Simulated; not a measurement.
## Simulated XPS, UPS and emission spectra of Ca2CO4

What would valence photoemission of Ca2CO4 look like, and what sets its shape?

Main program and level: unnamed code; DFT, PBE, plane-wave PAW, default files, scalar-relativistic, in the first sound run; inputs show where later runs differ.

This is a report of a sequence of runs, with most program output left out.

## 1. Set-up

The structure is orthorhombic, space group Pnma (No. 62). The conventional cell has a = 6.261 Å, b = 4.859 Å, c = 8.488 Å, α = 90.00°, β = 90.00°, γ = 90.00°. Nearest to Ca lie 11 O at 2.25 to 2.86 Å and 2 C at 2.63 to 2.82 Å. Nearest to Ca lie 9 O at 2.23 to 2.57 Å. Nearest to O lie 1 C at 1.38 Å and 5 Ca at 2.25 to 2.86 Å. Nearest to O lie 1 C at 1.40 Å and 5 Ca at 2.23 to 2.54 Å. O has 1 C at 1.38 Å and 5 Ca at 2.27 to 2.63 Å nearest. C has 4 O at 1.38 to 1.40 Å nearest. Farther neighbours and most contacts between anions are not listed.

## 2. The base run

The base run gives the projected DOS, from which the spectra are built. The DOS is taken on a denser mesh than the density.

input.yaml

```yaml
crystal:
  lattice:
    - [6.2609, 0.0, 0.0]
    - [0.0, 4.8594, 0.0]
    - [0.0, 0.0, 8.4881]
  atoms:
    - { symbol: Ca, position: [0.85001, 0.75, 0.0924] }
    - { symbol: Ca, position: [0.64999, 0.25, 0.5924] }
    - { symbol: Ca, position: [0.35001, 0.75, 0.4076] }
    - { symbol: Ca, position: [0.14999, 0.25, 0.9076] }
    - { symbol: Ca, position: [0.51041, 0.75, 0.81396] }
    - { symbol: Ca, position: [0.98959, 0.25, 0.31396] }
    - { symbol: Ca, position: [0.01041, 0.75, 0.68604] }
    - { symbol: Ca, position: [0.48959, 0.25, 0.18604] }
[... 16 atom lines left out ...]
    - { symbol: C, position: [0.76964, 0.75, 0.41963] }
    - { symbol: C, position: [0.73036, 0.25, 0.91963] }
    - { symbol: C, position: [0.26964, 0.75, 0.08037] }
    - { symbol: C, position: [0.23036, 0.25, 0.58037] }
kpoints:
  mp_grid: { grid: [4, 4, 4] }
  band_path:
    path:
      - [0.0, 0.0, 0.0]
      - [0.5, 0.0, 0.0]
      - [0.5, 0.5, 0.0]
      - [0.0, 0.5, 0.0]
      - [0.0, 0.0, 0.0]
      - [0.0, 0.0, 0.5]
      - [0.5, 0.0, 0.5]
      - [0.5, 0.5, 0.5]
      - [0.0, 0.5, 0.5]
      - [0.0, 0.0, 0.5]
    npoints: 6
scf:
  occupations: { method: fermi_dirac, width: 0.02 }
  n_extra_bands: 40
hamiltonian:
  xc: pbe
  pseudopotentials: { kind: paw }
output:
  forces: true
  stress: true
  dos:
    projected:
      site_lists:
        Ca1: [0, 1, 2, 3]
        Ca5: [4, 5, 6, 7]
        O9: [8, 9, 10, 11]
        O13: [12, 13, 14, 15]
        O17: [16, 17, 18, 19, 20, 21, 22, 23]
        C25: [24, 25, 26, 27]
    de: 0.05
    e_range: [-36, 12]
    nscf_kmesh: { grid: [6, 8, 4] }
  fatbands: true
```

Command:

```
$ dft run input.yaml --threads 4 --pin off --max-ram 8192MiB --backend cpu --events-out ev --progress --plain --runs-dir out
```

The job ended after 70 s (4 threads of AMD EPYC 7B13 (Zen 3), shared host; peak memory 1.7 GiB).

Numbers from this step:

| Quantity | Value |
| --- | --- |
| free energy | -24640.9496 eV |
| Fermi energy | 13.04 eV |
| symmetry operations | 8 |
| pressure | 23.54 GPa |
| gap on the k-mesh | 5.617 eV |
| zero of energy | valence-band maximum |
| share of occupied states in no projected shell | 0.0152 of the occupied states in the window |
| gap on the path | 5.617 eV |
| least direct gap on the path | 5.617 eV |
| valence top on path | 8.00e-4 eV |

The electronic bands at the labelled points (eV, zero at the valence-band maximum; v1 is the highest filled band, c1 the lowest empty one):

```csv
point,v4,v3,v2,v1,c1,c2
Γ,-0.26,-0.23,-0.04,0.00,5.62,5.93
halfway,-0.39,-0.24,-0.20,-0.03,5.72,6.03
X,-0.57,-0.57,-0.11,-0.11,6.08,6.08
halfway,-0.65,-0.65,-0.40,-0.40,6.12,6.12
S,-0.67,-0.67,-0.67,-0.67,6.46,6.46
halfway,-0.55,-0.55,-0.46,-0.46,6.43,6.43
Y,-0.38,-0.38,-0.33,-0.33,6.47,6.47
halfway,-0.62,-0.27,-0.27,-0.17,5.93,6.14
Γ,-0.26,-0.23,-0.04,0.00,5.62,5.93
halfway,-0.33,-0.32,-0.14,-0.04,5.81,5.94
Z,-0.46,-0.46,-0.14,-0.14,5.97,5.97
halfway,-0.50,-0.50,-0.26,-0.26,6.17,6.17
U,-0.49,-0.49,-0.41,-0.41,6.28,6.28
halfway,-0.58,-0.58,-0.53,-0.53,6.31,6.31
R,-0.55,-0.55,-0.55,-0.55,6.38,6.38
halfway,-0.54,-0.54,-0.28,-0.28,6.31,6.31
T,-0.51,-0.51,-0.12,-0.12,6.32,6.32
halfway,-0.42,-0.42,-0.22,-0.22,6.12,6.12
Z,-0.46,-0.46,-0.14,-0.14,5.97,5.97
```

Of the projections kept (Ca s, O s, O p, C s, C p, not projected), the largest for each band there; the rest of the weight can lie on other orbitals:

```csv
point,v4,v3,v2,v1,c1,c2
Γ,O p 0.99,O p 0.98,O p 0.99,O p 0.99,not projected 0.97,not projected 0.98
X,O p 0.96,O p 0.96,O p 0.99,O p 0.99,not projected 0.82,not projected 0.82
S,O p 0.96,O p 0.96,O p 0.96,O p 0.96,not projected 0.89,not projected 0.89
Y,O p 0.97,O p 0.97,O p 0.98,O p 0.98,not projected 0.94,not projected 0.94
Γ,O p 0.99,O p 0.98,O p 0.99,O p 0.99,not projected 0.97,not projected 0.98
Z,O p 0.97,O p 0.97,O p 0.98,O p 0.98,not projected 0.94,not projected 0.94
```

The DOS has structure finer than the step of the table below, so its rows give means over 2 eV, whole bins alone (the curve runs from -23.9 to 8.89 eV). Peaks (eV: height): total -22.3: 44.0, -19.1: 36.0, -18.8: 35.9, -6.3: 33.8; O 2p -6.3: 21.7, -2.0: 25.5, -1.0: 23.3, -0.6: 25.5; O 2s -22.3: 21.1, -17.5: 12.9, -16.9: 8.99, -8.2: 5.84; C 2p -6.8: 3.66, -6.3: 6.25, -6.1: 4.75, -5.9: 5.09; Ca 3d* 6.3: 17.5, 6.8: 19.2, 7.7: 25.4, 8.2: 21.7.

* holds the states left over by the projection beside any projected weight of its own. The DOS by E, zero at the valence-band maximum; means over each step; 7 of 9 lines; values in states/eV/cell:

```csv
E (eV),total,O 2p,O 2s,C 2p,Ca 3d*,Ca 4s,Ca 4p
-22,4.00,0.383,1.91,0.00758,0,0.282,0
-20,14.5,0.296,2.07,0.700,0,0.125,0
-18,19.9,0.439,6.27,1.73,0,0.0980,0
-16,1.66,0.0458,0.749,0.207,0,0.00521,0
-14,0,0,0,0,0,0,0
-12,0,0,0,0,0,0,0
-10,0.0813,0.0430,0.0136,3.4e-4,4.1e-4,0.0101,0.00156
-8,4.16,2.20,1.11,0.0661,0.0559,0.188,0.0851
-6,11.8,7.56,1.44,2.21,0.208,0.157,0.171
-4,6.04,5.49,0.0479,0.0172,0.176,0.232,0.0749
-2,17.6,16.4,0.108,0.0373,0.649,0.200,0.167
0,8.40,8.09,0.0200,0.0125,0.247,0.0107,0.0238
2,0,0,0,0,0,0,0
4,0,0,0,0,0,0,0
6,8.40,0.289,0.101,0.265,7.43,0.277,0.00352
```

Sums over each group's atoms; a table of it gives point samples, which can step over narrow peaks. DOS of the group against E, zero at the valence-band maximum; 7 of 14 lines; values in states/eV:

```csv
E (eV),O17: O 2p,O13: O 2p,O9: O 2p,C25: C 2p,O17: O 2s,O9: O 2s,O13: O 2s
-22,0,0,0,0,2.4e-5,1.0e-5,1.1e-5
-20,0.211,0.129,0.0490,1.65,2.25,1.24,1.15
-18,0.0597,0.0258,0.0348,0.986,1.71,0.976,0.848
-16,0,0,0,0,0,0,0
-14,0,0,0,0,0,0,0
-12,0,0,0,0,0,0,0
-10,0,0,0,0,0,0,0
-8,1.86,1.13,0.954,0.0391,1.21,0.574,0.606
-6,7.38,2.75,2.57,3.90,1.79,0.428,0.450
-4,0.356,0.155,0.158,0.00308,0.00172,0.00140,0.00103
-2,8.63,5.82,4.96,0.0324,0.0348,0.0322,0.0167
0,0.748,0.273,0.413,5.4e-4,5.0e-4,8.3e-5,2.0e-4
2,0,0,0,0,0,0,0
4,0,0,0,0,0,0,0
6,0.0868,0.0335,0.0369,0.149,0.0342,0.0178,0.00993
8,0.376,0.186,0.124,0.546,0.115,0.129,0.0740
```

Simulated valence spectra by photon energy, shown to 13 eV, since a deeper line would dwarf them at some energies; the 100 % can be that line's tail at the edge; this run's widths, added to any smearing of the DOS itself: Gaussian 0.6 eV, Lorentzian 0.2 eV plus 0.03 an eV of depth. Table of intensity by binding energy, zero at the valence-band maximum; values in % of the maximum within 13 eV:

```csv
binding energy (eV),21.2 eV,100 eV,1486.7 eV,2984.3 eV,9251.7 eV
-1.0,2.57,2.68,2.25,1.84,1.35
-0.5,5.87,5.99,3.84,2.84,1.82
0.0,29.3,29.4,14.6,9.36,4.56
0.5,82.1,82.3,39.2,24.4,11.2
1.0,99.8,99.8,48.0,30.2,14.5
1.5,91.3,91.2,44.9,28.9,15.0
2.0,86.5,86.6,44.0,29.4,17.2
2.5,73.0,73.5,40.4,29.0,20.4
3.0,66.0,66.6,37.9,28.1,21.4
3.5,57.1,57.6,33.5,25.4,20.4
4.0,22.7,23.0,15.2,12.2,10.3
4.5,7.37,7.60,7.81,7.11,6.41
5.0,7.19,7.39,10.2,9.90,9.45
5.5,19.8,19.8,29.1,29.0,28.7
6.0,58.4,57.6,83.4,83.5,83.3
6.5,67.7,66.6,94.1,94.0,94.2
7.0,35.7,35.5,51.0,51.1,51.4
7.5,13.5,15.6,31.5,32.8,33.8
8.0,17.3,25.2,67.8,72.9,77.2
8.5,16.8,25.0,68.3,73.7,78.5
9.0,7.45,10.9,29.4,31.6,33.4
9.5,2.80,4.15,12.3,13.0,13.0
10.0,1.44,2.30,8.12,8.39,7.93
10.5,0.967,1.74,7.21,7.38,6.71
11.0,0.723,1.50,7.21,7.34,6.52
11.5,-,1.41,7.67,7.79,6.81
12.0,-,1.41,8.49,8.61,7.46
12.5,-,1.48,9.68,9.82,8.46
```

Maxima picked by a test of local sharpness, so broad peaks and shoulders can be missing; peaks within 0.45 eV of a curve's cut are left out. Valence peaks, by row:

```csv
photon energy (eV),binding energy (eV),height (% of the maximum within 13 eV),main shell,its share (%)
21.2,8.233,19.55,O 2p,89.86
21.2,6.333,71.38,O 2p,75.62
21.2,0.9332,100,O 2p,95.52
100,22.28,21.92,O 2s,51.68
100,19.03,83.5,Ca 3p,79.09
100,17.58,62.08,O 2s,50.77
100,8.233,29.13,O 2p,61.05
100,6.333,70.28,O 2p,77.69
100,0.9332,100,O 2p,96.6
1487,22.28,140.6,O 2s,58.41
1487,19.03,793.4,Ca 3p,87.26
1487,17.63,502.1,Ca 3p,54.68
1487,8.233,79.74,O 2s,75.61
1487,6.333,100,O 2s,70.65
1487,0.9832,48.04,O 2p,89.57
2984,22.28,151.8,O 2s,61.81
2984,19.03,777.2,Ca 3p,85.22
2984,17.58,522.2,O 2s,49.98
2984,8.233,86.09,O 2s,80.04
2984,6.333,100,O 2s,80.74
2984,2.633,29.15,O 2p,61.5
2984,1.883,29.62,O 2p,75.21
2984,1.033,30.24,O 2p,82.6
9252,22.28,152.2,O 2s,67.8
9252,19.03,597.2,Ca 3p,78.84
9252,17.53,473.9,O 2s,61.17
9252,8.233,91.49,O 2s,82.84
9252,6.333,100,O 2s,88.8
```

The intensity has structure finer than the step of the table below, so its rows give means over 1 eV, whole bins alone (the curve runs from -23.9 to 1.39 eV). Peaks (eV: height): O K -6.3: 58.4, -0.9: 100.0; O K, E along x -6.3: 63.0, -1.8: 103; O K, E along y -6.2: 56.1, -0.9: 110; O K, E along z -6.3: 56.7, -1.0: 116; C K -17.5: 59.2, -6.3: 99.9.

Shapes are the site's partial DOS without matrix elements, which overweights lines from ligand s bands. Intensity against emission energy less the core level's binding energy, zero at the valence-band maximum; means over each step; 7 of 8 lines; values in % of the unpolarised maximum:

```csv
emission energy less the core level's binding energy (eV),O K,"O K, E along x","O K, E along y","O K, E along z",C K,"C K, E along x","C K, E along y"
-23,1.21,1.19,1.25,1.19,0.977,1.16,0.922
-22,1.93,1.91,1.99,1.90,1.82,2.10,1.76
-21,0.705,0.749,0.701,0.665,5.32,5.05,5.84
-20,1.54,1.85,1.43,1.33,21.5,21.1,22.9
-19,2.30,2.84,2.03,2.03,24.1,23.4,25.6
-18,1.89,2.18,1.74,1.75,41.1,49.0,41.9
-17,1.52,1.41,1.56,1.58,41.5,41.9,39.6
-16,0.444,0.403,0.458,0.470,7.41,6.71,6.73
-15,0.261,0.263,0.261,0.260,2.18,2.18,2.09
-14,0.254,0.258,0.253,0.250,1.15,1.17,1.13
-13,0.294,0.298,0.295,0.290,0.778,0.793,0.765
-12,0.385,0.388,0.389,0.379,0.627,0.634,0.618
-11,0.582,0.578,0.593,0.573,0.605,0.603,0.596
-10,1.22,1.17,1.29,1.21,0.737,0.720,0.726
-9,7.34,6.75,8.01,7.26,1.48,1.38,1.54
-8,14.6,14.4,14.8,14.7,4.16,3.56,4.12
-7,29.0,30.1,27.9,29.0,44.7,42.0,42.4
-6,42.0,43.2,42.9,39.9,71.0,69.6,70.3
-5,6.29,6.34,6.61,5.91,5.90,5.13,6.42
-4,24.8,27.1,24.1,23.2,1.69,1.83,1.51
-3,65.2,72.6,62.6,60.4,1.60,1.75,1.38
-2,81.8,90.7,76.2,78.6,1.30,1.53,1.20
-1,94.4,77.0,98.7,107,1.47,0.938,1.40
0,33.3,27.6,37.1,35.1,0.409,0.287,0.425
```

Window up to 8.9 eV. Shell moments, by row:

```csv
element,shell,occupied states an atom,centre of occupied part (eV),rms width of occupied part (eV),centre up to the window's top (eV),rms width up to the window's top (eV)
C,2s,0.8428,-18.02,6.254,-15.08,10.12
C,2p,2.496,-12.58,6.03,-9.383,9.225
Ca,4s,0.3268,-11.15,8.035,-1.664,11.01
Ca,3p,5.851,-18.92,0.9237,-18.92,0.9237
Ca,4p,0.1308,-4.638,2.535,-4.299,3.217
O,2s,1.718,-16.44,5.103,-15.58,6.731
O,2p,5.118,-3.537,3.634,-3.253,3.997
Ca,3d*,0.334,-2.82,2.164,7.147,2.406
```

Broadened DOS, unweighted empty DOS against E, zero at the valence-band maximum; read off at these points:

E (eV), broadened DOS, unweighted empty DOS (states/eV/cell) and a bar:
```
      4.5        0.0 
      5.0        0.0 
      5.5        0.6 #
      6.0        7.6 ##########
      6.5       16.5 ######################
      7.0       18.9 ##########################
      7.5       22.1 ##############################
      8.0       22.2 ##############################
```

The spectra weight each projected shell by its atomic cross section (Dirac–Hartree–Slater) and angular factor, for unpolarised light with the analyser at 54.7° from the beam. Broadening, on top of any smearing of the DOS itself: a Gaussian of 0.6 eV and a Lorentzian of 0.2 eV plus 0.03 times the binding energy (full widths), Fermi edge at 300 K. Curves are cut 10 eV under the photon energy, above any shell that the free atom's threshold puts out of reach, or at the lower edge of the window: 11.2 eV at 21.2 eV, 23.9 eV at 100 eV, 23.9 eV at 1486.7 eV, 23.9 eV at 2984.3 eV and 23.9 eV at 9251.7 eV. A star in tables and legends marks shells that hold the states left over by the projection (1.5 % of the filled ones), a stand-in for orbitals that the files don't project on. Dipole terms alone, which is rough above 3 keV; no background, satellites or final-state effects.

How the area divides among the shells (%):

```csv
shell,21.2 eV,100 eV,1486.7 eV,2984.3 eV,9251.7 eV
C 2p,5.4,1.8,0.1,0.1,0.0
Ca 4s,0.1,0.1,0.5,0.9,2.0
Ca 3p,0.0,24.0,62.1,59.8,50.3
O 2s,0.0,16.7,29.9,34.4,44.7
O 2p,90.7,54.5,6.0,3.5,1.5
Ca 3d*,3.7,1.4,0.1,0.0,0.0
```

At this lattice the functional leaves a pressure of 23.5 GPa, which widens the bands against the functional's own equilibrium.

## 3. With PBEsol

This step: DFT, PBEsol, plane-wave PAW, default files, scalar-relativistic.

The run is repeated with PBEsol on the same cell, to see how much the levels hang on the functional.

Changes to input.yaml since step 2:

```diff
@@ -53,3 +53,3 @@
 hamiltonian:
-  xc: pbe
+  xc: pbesol
   pseudopotentials: { kind: paw }
```

Wall time 67 s (4 threads); peak memory 1.7 GiB.

Numbers from this step:

* free energy: -24337.1136 eV
* Fermi energy: 12.87 eV
* pressure: 16.35 GPa
* gap on the k-mesh: 5.537 eV
* share of occupied states in no projected shell: 0.0157 of the occupied states in the window
* gap on the path: 5.535 eV
* least direct gap on the path: 5.537 eV
* valence top on path: 0.0015 eV

Electronic bands along the path, in eV, zero at the valence-band maximum; v1 is the highest filled band, c1 the lowest empty one:

```csv
point,v4,v3,v2,v1,c1,c2,c3,c4
Γ,-0.26,-0.23,-0.04,0.00,5.54,5.84,5.95,5.99
halfway,-0.39,-0.24,-0.20,-0.02,5.64,5.95,5.97,6.09
X,-0.58,-0.58,-0.11,-0.11,6.00,6.00,6.08,6.08
halfway,-0.66,-0.66,-0.41,-0.41,6.04,6.04,6.44,6.44
S,-0.68,-0.68,-0.68,-0.68,6.39,6.39,6.39,6.39
halfway,-0.56,-0.56,-0.46,-0.46,6.35,6.35,6.54,6.54
Y,-0.39,-0.39,-0.33,-0.33,6.39,6.39,6.55,6.55
halfway,-0.63,-0.27,-0.27,-0.18,5.86,6.06,6.17,6.30
Γ,-0.26,-0.23,-0.04,0.00,5.54,5.84,5.95,5.99
halfway,-0.34,-0.33,-0.14,-0.04,5.74,5.86,5.98,6.06
Z,-0.47,-0.47,-0.14,-0.14,5.89,5.89,6.14,6.14
halfway,-0.51,-0.51,-0.27,-0.27,6.09,6.09,6.10,6.10
U,-0.50,-0.50,-0.42,-0.42,6.20,6.20,6.38,6.38
halfway,-0.59,-0.59,-0.54,-0.54,6.24,6.24,6.29,6.29
R,-0.56,-0.56,-0.56,-0.56,6.31,6.31,6.31,6.31
halfway,-0.55,-0.55,-0.29,-0.29,6.23,6.23,6.55,6.55
T,-0.52,-0.52,-0.12,-0.12,6.25,6.25,6.59,6.59
halfway,-0.43,-0.43,-0.23,-0.23,6.04,6.04,6.20,6.20
Z,-0.47,-0.47,-0.14,-0.14,5.89,5.89,6.14,6.14
```

Of the projections kept (Ca s, O s, O p, C s, C p, not projected), the largest for each band there; the rest of the weight can lie on other orbitals:

```csv
point,v4,v3,v2,v1,c1,c2,c3,c4
Γ,O p 0.99,O p 0.98,O p 0.99,O p 0.99,not projected 0.97,not projected 0.98,not projected 0.63,not projected 0.91
X,O p 0.96,O p 0.96,O p 0.99,O p 0.99,not projected 0.81,not projected 0.81,not projected 0.96,not projected 0.96
S,O p 0.95,O p 0.95,O p 0.95,O p 0.95,not projected 0.89,not projected 0.89,not projected 0.89,not projected 0.89
Y,O p 0.97,O p 0.97,O p 0.97,O p 0.97,not projected 0.94,not projected 0.94,not projected 0.97,not projected 0.97
Γ,O p 0.99,O p 0.98,O p 0.99,O p 0.99,not projected 0.97,not projected 0.98,not projected 0.63,not projected 0.91
Z,O p 0.97,O p 0.97,O p 0.98,O p 0.98,not projected 0.94,not projected 0.94,not projected 0.93,not projected 0.93
```

Maxima picked by a test of local sharpness, so broad peaks and shoulders can be missing; peaks within 0.45 eV of a curve's cut are left out. Valence peaks, by row:

```csv
photon energy (eV),binding energy (eV),height (% of the maximum within 13 eV),main shell,its share (%)
21.2,6.373,59.3,O 2p,75.58
21.2,0.9733,100,O 2p,95.37
60,8.123,20.9,O 2p,74.21
60,6.373,55.7,O 2p,81.41
60,0.9733,100,O 2p,96.46
100,18.77,63.53,Ca 3p,71.52
100,8.173,25.03,O 2p,61.73
100,6.373,59.09,O 2p,76.61
100,0.9733,100,O 2p,96.29
1487,18.82,662.5,Ca 3p,81.99
1487,8.223,76.27,O 2s,72.54
1487,6.373,100,O 2s,71
1487,0.9733,53.32,O 2p,85.43
5950,18.77,558.1,Ca 3p,73.95
5950,8.223,83.58,O 2s,80.01
5950,6.373,100,O 2s,85.81
```

Spectra as before, but with a recipe of its own (widths, and in some runs the light), which changes peak heights and what is resolved: Gaussian 0.6 eV, Lorentzian 0.2 eV plus 0.08 times the binding energy, unpolarised light, analyser at 60°, Fermi edge at 300 K; some photon energies differ too.

Side by side:

```csv
quantity,this run,base run,difference
gap on the path (eV),5.5354,5.6166,-0.0812
least direct gap on the path (eV),5.5369,5.6174,-0.0805
gap on the k-mesh (eV),5.5369,5.6174,-0.0805
```

One result that differs is the gap on the path, 5.54 eV against 5.62 eV.

At this level the gap is 5.54 eV on the path.

[end of part 1 of 2]

[Logs are printed without paths, hosts, clocks, repeated set-up lines and the standing remarks that a program may print on its own settings, such as how far it seeks lower states.]

[Hosts, paths, dates, database ids (printed as entryN), source tags and the programs' standing remarks are cut or masked in the printed files.]

[Maps of the electrostatic potential energy from the program leave out the sawtooth potential of an applied field or a dipole correction, so their vacuum need not be flat; work functions include it.]

[Peak lists hold at most the 14 tallest peaks of each spectrum; further lines can be left out.]
